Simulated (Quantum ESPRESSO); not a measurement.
**V3Sb2: which magnetic order is lowest**

Does V3Sb2 prefer parallel or opposed moments, or none?

Calculated with Quantum ESPRESSO 7.5; PBE; plane waves with GBRV 1.5 PBE potentials, no spin-orbit coupling.

## Step 1: The starting structure

Symmetry: R-3m, No. 166, trigonal system. The conventional cell has a = 5.505 Å, b = 5.505 Å, c = 20.327 Å, α = 90.00°, β = 90.00°, γ = 120.00°. V has 6 V at 2.62 to 2.89 Å and 5 Sb at 2.75 to 2.83 Å nearest. Sb has 9 V at 2.75 to 2.83 Å nearest. Nearest to Sb lie 6 V at 2.75 to 2.77 Å. Farther neighbours are not listed.

The cell comes from Materials Project 2023-11-01, a database of computed structures, and need not be the stable phase.

## Step 2: Run 1 (ferro ++++++)

The signs are those of the starting moments on the seeded atoms, the atoms that are given a moment.

pw.in

```
&CONTROL
  calculation = 'scf'
  prefix = 'pwscf'
  outdir = './tmp'
  pseudo_dir = './pseudo'
  disk_io = 'nowf'
/
&SYSTEM
  ibrav = 0
  celldm(1) = 8
  nat = 10
  ntyp = 2
  ecutwfc = 40
  ecutrho = 280
  nbnd = 90
  occupations = 'smearing'
  smearing = 'fd'
  degauss = 0.00367493
  nspin = 2
  starting_magnetization(1) = 0.1154
  starting_magnetization(2) = 0
/
&ELECTRONS
  conv_thr = 2d-08
  electron_maxstep = 150
  mixing_beta = 0.3
/
ATOMIC_SPECIES
V      50.9415 v_pbe_v1.4.uspp.F.UPF
Sb    121.7600 sb_pbe_v1.4.uspp.F.UPF
CELL_PARAMETERS alat
   0.6501939624826    0.3753896592807    1.6005398513236
  -0.6501939624826    0.3753896592807    1.6005398513236
   0.0000000000000   -0.7507793185378    1.6005398513236
ATOMIC_POSITIONS crystal
V       0.6028366100    0.1274830000    0.6028366100
V       0.6028366100    0.6028366100    0.1274830000
V       0.1274830000    0.6028366100    0.6028366100
V       0.8725170000    0.3971633900    0.3971633900
V       0.3971633900    0.8725170000    0.3971633900
V       0.3971633900    0.3971633900    0.8725170000
Sb      0.1097455600    0.1097455600    0.1097455600
Sb      0.8902544400    0.8902544400    0.8902544400
Sb      0.3311160700    0.3311160700    0.3311160700
Sb      0.6688839300    0.6688839300    0.6688839300
K_POINTS automatic
8 8 8 0 0 0
```

On the command line:

```
$ OMP_NUM_THREADS=1 mpirun -n 4 pw.x -nk 4 -in pw.in > pw.out
```

Output:

```text
Program PWSCF v.7.5 starts

     Message from routine setup:
     using ibrav=0 with symmetry is DISCOURAGED, use correct ibrav instead

     K-points division:     npool     =       4
     Subspace diagonalization in iterative solution of the eigenvalue problem:

     G-vector sticks info
     --------------------
     sticks:   dense  smooth     PW     G-vecs:    dense   smooth      PW
     Sum        3049    1733    527                95025    40935    6827

     Using Slab Decomposition

     bravais-lattice index     =            0
     lattice parameter (alat)  =       8.0000  a.u.
     unit-cell volume          =    1200.0876 (a.u.)^3
     number of atoms/cell      =           10
     number of atomic types    =            2
     number of electrons       =       138.00
     number of Kohn-Sham states=           90
     kinetic-energy cutoff     =      40.0000  Ry
     charge density cutoff     =     280.0000  Ry
     scf convergence threshold =      2.0E-08
     mixing beta               =       0.3000
     number of iterations used =            8  plain     mixing
     Exchange-correlation=  SLA  PW   PBX  PBC
                           (   1   4   3   4   0   0   0)

     celldm(1)=   8.000000  celldm(2)=   0.000000  celldm(3)=   0.000000
     celldm(4)=   0.000000  celldm(5)=   0.000000  celldm(6)=   0.000000

     crystal axes: (cart. coord. in units of alat)
               a(1) = (   0.650194   0.375390   1.600540 )
               a(2) = (  -0.650194   0.375390   1.600540 )
               a(3) = (   0.000000  -0.750779   1.600540 )

     reciprocal axes: (cart. coord. in units 2 pi/alat)
               b(1) = (  0.769001  0.443983  0.208263 )
               b(2) = ( -0.769001  0.443983  0.208263 )
               b(3) = (  0.000000 -0.887966  0.208263 )

     PseudoPot. # 1 for V  read from file:
     v_pbe_v1.4.uspp.F.UPF
     Pseudo is Ultrasoft + core correction, Zval = 13.0
     Generated by new atomic code, or converted to UPF format
     Using radial grid of  853 points,  6 beta functions with:
                l(1) =   0
                l(2) =   0
                l(3) =   1
                l(4) =   1
                l(5) =   2
                l(6) =   2
     Q(r) pseudized with  8 coefficients,  rinner =    1.100   1.100   1.100
                                                       1.100   1.100

     PseudoPot. # 2 for Sb read from file:
     sb_pbe_v1.4.uspp.F.UPF
     Pseudo is Ultrasoft + core correction, Zval = 15.0
     Generated by new atomic code, or converted to UPF format
     Using radial grid of  891 points,  6 beta functions with:
                l(1) =   0
                l(2) =   0
                l(3) =   1
                l(4) =   1
                l(5) =   2
                l(6) =   2
     Q(r) pseudized with  8 coefficients,  rinner =    1.350   1.350   1.350
                                                       1.350   1.350

     atomic species   valence    mass     pseudopotential
     V                13.00    50.94150     V ( 1.00)
     Sb               15.00   121.76000     Sb( 1.00)

     Starting magnetic structure
     atomic species   magnetization
     V               0.115
     Sb              0.000

     12 Sym. Ops., with inversion, found

   Cartesian axes

     site n.     atom                  positions (alat units)
         1        V      tau(   1) = (   0.3090720  -0.1784428   2.1337697  )
         2        V      tau(   2) = (   0.0000000   0.3568857   2.1337697  )
         3        V      tau(   3) = (  -0.3090720  -0.1784428   2.1337697  )
         4        V      tau(   4) = (   0.3090720   0.1784428   2.6678499  )
         5        V      tau(   5) = (  -0.3090720   0.1784428   2.6678499  )
         6        V      tau(   6) = (  -0.0000000  -0.3568857   2.6678499  )
         7        Sb     tau(   7) = (  -0.0000000   0.0000000   0.5269564  )
         8        Sb     tau(   8) = (   0.0000000   0.0000000   4.2746631  )
         9        Sb     tau(   9) = (   0.0000000   0.0000000   1.5898934  )
        10        Sb     tau(  10) = (  -0.0000000   0.0000000   3.2117262  )

     number of k points=    65  Fermi-Dirac smearing, width (Ry)=  0.0037
                       cart. coord. in units 2pi/alat
        k(    1) = (   0.0000000   0.0000000   0.0000000), wk =   0.0019531
        k(    2) = (   0.0000000  -0.1109958   0.0260329), wk =   0.0117188
        k(    3) = (   0.0000000  -0.2219916   0.0520658), wk =   0.0117188
        k(    4) = (   0.0000000  -0.3329873   0.0780986), wk =   0.0117188
        k(    5) = (   0.0000000   0.4439831  -0.1041315), wk =   0.0058594
        [... 60 further k-points ...]

     Dense  grid:    95025 G-vectors     FFT dimensions: (  75,  75,  75)

     Smooth grid:    40935 G-vectors     FFT dimensions: (  60,  60,  60)

     Check: negative core charge=   -0.000004
     Generating pointlists ...
     new r_m :   0.2550 (alat units)  2.0399 (a.u.) for type    1
     new r_m :   0.2683 (alat units)  2.1466 (a.u.) for type    2

     Initial potential from superposition of free atoms

     starting charge     133.9926, renormalised to     138.0000

     negative rho (up, down):  3.103E-03 2.456E-03
     Starting wfcs are   96 randomized atomic wfcs

     Self-consistent Calculation

     iteration #  1     ecut=    40.00 Ry     beta= 0.30
     Davidson diagonalization with overlap
     ethr =  1.00E-02,  avg # of iterations =  3.9

     negative rho (up, down):  3.641E-03 3.862E-03

     total energy              =   -1609.46344459 Ry
     estimated scf accuracy    <       5.07255777 Ry

     total magnetization       =     2.87 Bohr mag/cell
     absolute magnetization    =     3.41 Bohr mag/cell

     iteration #  2     ecut=    40.00 Ry     beta= 0.30
     Davidson diagonalization with overlap
     ethr =  3.68E-03,  avg # of iterations =  2.2

     negative rho (up, down):  3.224E-03 3.999E-03

     total energy              =   -1610.05468047 Ry
     estimated scf accuracy    <       2.13507860 Ry

     total magnetization       =     2.97 Bohr mag/cell
     absolute magnetization    =     3.59 Bohr mag/cell

     iteration #  3     ecut=    40.00 Ry     beta= 0.30
     Davidson diagonalization with overlap
     ethr =  1.55E-03,  avg # of iterations =  2.0

     negative rho (up, down):  2.908E-03 4.585E-03

     total energy              =   -1610.29041456 Ry
     estimated scf accuracy    <       0.25701770 Ry

     total magnetization       =     2.67 Bohr mag/cell
     absolute magnetization    =     3.27 Bohr mag/cell

     [... further iterations left out ...]

     iteration # 14     ecut=    40.00 Ry     beta= 0.30
     Davidson diagonalization with overlap
     ethr =  2.01E-09,  avg # of iterations =  4.1

     negative rho (up, down):  3.525E-03 3.522E-03

     total energy              =   -1610.35618246 Ry
     estimated scf accuracy    <       0.00000107 Ry

     total magnetization       =     0.05 Bohr mag/cell
     absolute magnetization    =     0.05 Bohr mag/cell

     iteration # 15     ecut=    40.00 Ry     beta= 0.30
     Davidson diagonalization with overlap
     ethr =  7.73E-10,  avg # of iterations =  4.0

     negative rho (up, down):  3.526E-03 3.521E-03

     total energy              =   -1610.35619732 Ry
     estimated scf accuracy    <       0.00000012 Ry

     total magnetization       =    -0.00 Bohr mag/cell
     absolute magnetization    =     0.01 Bohr mag/cell

     iteration # 16     ecut=    40.00 Ry     beta= 0.30
     Davidson diagonalization with overlap
     ethr =  8.83E-11,  avg # of iterations =  2.6

     negative rho (up, down):  3.524E-03 3.523E-03

     total energy              =   -1610.35619751 Ry
     estimated scf accuracy    <       0.00000003 Ry

     total magnetization       =    -0.01 Bohr mag/cell
     absolute magnetization    =     0.01 Bohr mag/cell

     iteration # 17     ecut=    40.00 Ry     beta= 0.30
     Davidson diagonalization with overlap
     ethr =  2.27E-11,  avg # of iterations =  3.7

     negative rho (up, down):  3.525E-03 3.522E-03

     Magnetic moment per site  (integrated on atomic sphere of radius R)
     atom   1 (R=0.255)  charge= 11.3055  magn= -0.0004
     atom   2 (R=0.255)  charge= 11.3055  magn= -0.0004
     atom   3 (R=0.255)  charge= 11.3055  magn= -0.0004
     atom   4 (R=0.255)  charge= 11.3055  magn= -0.0004
     atom   5 (R=0.255)  charge= 11.3055  magn= -0.0004
     atom   6 (R=0.255)  charge= 11.3055  magn= -0.0004
     atom   7 (R=0.268)  charge= 12.4911  magn= -0.0000
     atom   8 (R=0.268)  charge= 12.4911  magn= -0.0000
     atom   9 (R=0.268)  charge= 12.4346  magn=  0.0001
     atom  10 (R=0.268)  charge= 12.4346  magn=  0.0001

     End of self-consistent calculation

     Number of k-points >= 100: set verbosity='high' to print the bands.

     the Fermi energy is    15.0349 ev

!    total energy              =   -1610.35619762 Ry
     estimated scf accuracy    <          9.5E-09 Ry
     smearing contrib. (-TS)   =      -0.00632452 Ry
     internal energy E=F+TS    =   -1610.34987310 Ry

     The total energy is F=E-TS. E is the sum of the following terms:
     one-electron contribution =    -654.92697014 Ry
     hartree contribution      =     403.52700896 Ry
     xc contribution           =    -294.82896571 Ry
     ewald contribution        =   -1064.12094622 Ry

     total magnetization       =    -0.00 Bohr mag/cell
     absolute magnetization    =     0.00 Bohr mag/cell

     convergence has been achieved in  17 iterations

=------------------------------------------------------------------------------=
   JOB DONE.
=------------------------------------------------------------------------------=
```

Elapsed: 16 min, on 4 MPI ranks of Arm Neoverse V1, shared host; peak memory 1.7 GiB; 63 min of CPU time.

Spin moment in the atom's sphere by atom:

```
atom  spin moment in the atom's sphere (μB)
  V1                                -0.0004
  V2                                -0.0004
  V3                                -0.0004
  V4                                -0.0004
  V5                                -0.0004
  V6                                -0.0004
 Sb7                                 0.0000
 Sb8                                 0.0000
 Sb9                                 0.0001
Sb10                                 0.0001
```

This step gave:

| Property | Result |
| --- | --- |
| smearing term TS | 0.08605 eV |
| magnetization | 0 μB |
| absolute magnetization | 0 μB |
| final state | non-magnetic |

## Step 3: Run 2, typed as antiferro ++−+−−

pw.in

```
&CONTROL
  calculation = 'scf'
  prefix = 'pwscf'
  outdir = './tmp'
  pseudo_dir = './pseudo'
  disk_io = 'nowf'
/
&SYSTEM
  ibrav = 0
  celldm(1) = 8
  nat = 10
  ntyp = 3
  ecutwfc = 40
  ecutrho = 280
  nbnd = 85
  occupations = 'smearing'
  smearing = 'fd'
  degauss = 0.00367493
  nspin = 2
  starting_magnetization(1) = 0.1154
  starting_magnetization(2) = -0.1154
  starting_magnetization(3) = 0
/
&ELECTRONS
  conv_thr = 2d-08
  electron_maxstep = 150
  mixing_beta = 0.3
/
ATOMIC_SPECIES
V1     50.9415 v_pbe_v1.4.uspp.F.UPF
V2     50.9415 v_pbe_v1.4.uspp.F.UPF
Sb    121.7600 sb_pbe_v1.4.uspp.F.UPF
CELL_PARAMETERS alat
   0.6501939624826    0.3753896592807    1.6005398513236
  -0.6501939624826    0.3753896592807    1.6005398513236
   0.0000000000000   -0.7507793185378    1.6005398513236
ATOMIC_POSITIONS crystal
V1      0.6028366100    0.1274830000    0.6028366100
V1      0.6028366100    0.6028366100    0.1274830000
V2      0.1274830000    0.6028366100    0.6028366100
V1      0.8725170000    0.3971633900    0.3971633900
V2      0.3971633900    0.8725170000    0.3971633900
V2      0.3971633900    0.3971633900    0.8725170000
Sb      0.1097455600    0.1097455600    0.1097455600
Sb      0.8902544400    0.8902544400    0.8902544400
Sb      0.3311160700    0.3311160700    0.3311160700
Sb      0.6688839300    0.6688839300    0.6688839300
K_POINTS automatic
8 8 8 0 0 0
```

Output:

```text
     [... lines left out ...]
Program PWSCF v.7.5 starts
     [... lines left out ...]
     number of atoms/cell      =           10
     [... lines left out ...]
     number of electrons       =       138.00
     number of Kohn-Sham states=           85
     kinetic-energy cutoff     =      40.0000  Ry
     charge density cutoff     =     280.0000  Ry
     scf convergence threshold =      2.0E-08
     [... lines left out ...]
      2 Sym. Ops. (no inversion) found
     [... lines left out ...]
     number of k points=   150  Fermi-Dirac smearing, width (Ry)=  0.0037
     [... lines left out ...]
     iteration # 24     ecut=    40.00 Ry     beta= 0.30
     [... lines left out ...]
[key lines of the parts left out:]
total energy              =   -1610.35619744 Ry
total magnetization       =     0.00 Bohr mag/cell
```

It took 47 min on 4 MPI ranks; peak memory 2.8 GiB.

Residual by cycle:

cycle, log10 residual and a bar from the least value:
```
        1        1.8 ##############################
        3        0.5 #########################
        5       -0.2 ######################
        7       -0.9 ###################
        9       -1.8 ################
       11       -2.1 ###############
       13       -2.9 ############
       15       -2.5 #############
       17       -3.7 #########
       19       -4.3 ######
       21       -5.2 ###
       23       -5.9
```

The run was cut off at its time limit.

After 23 cycles the residual stands at 1.4e-6.

(Continued in part 2 of 2.)

[Logs and program files are shortened in this print: banners, set-up blocks, solver, clock and traceback lines can be left out without a mark of their own.]

[Logs are printed without paths, hosts, clocks, repeated set-up lines and the standing remarks that a program may print on its own settings, such as how far it seeks lower states.]

[Hosts, paths, dates, database ids (printed as entryN), source tags and the programs' standing remarks are cut or masked in the printed files.]

[Where a cell is said to come from a database of computed structures, the database is the Materials Project.]
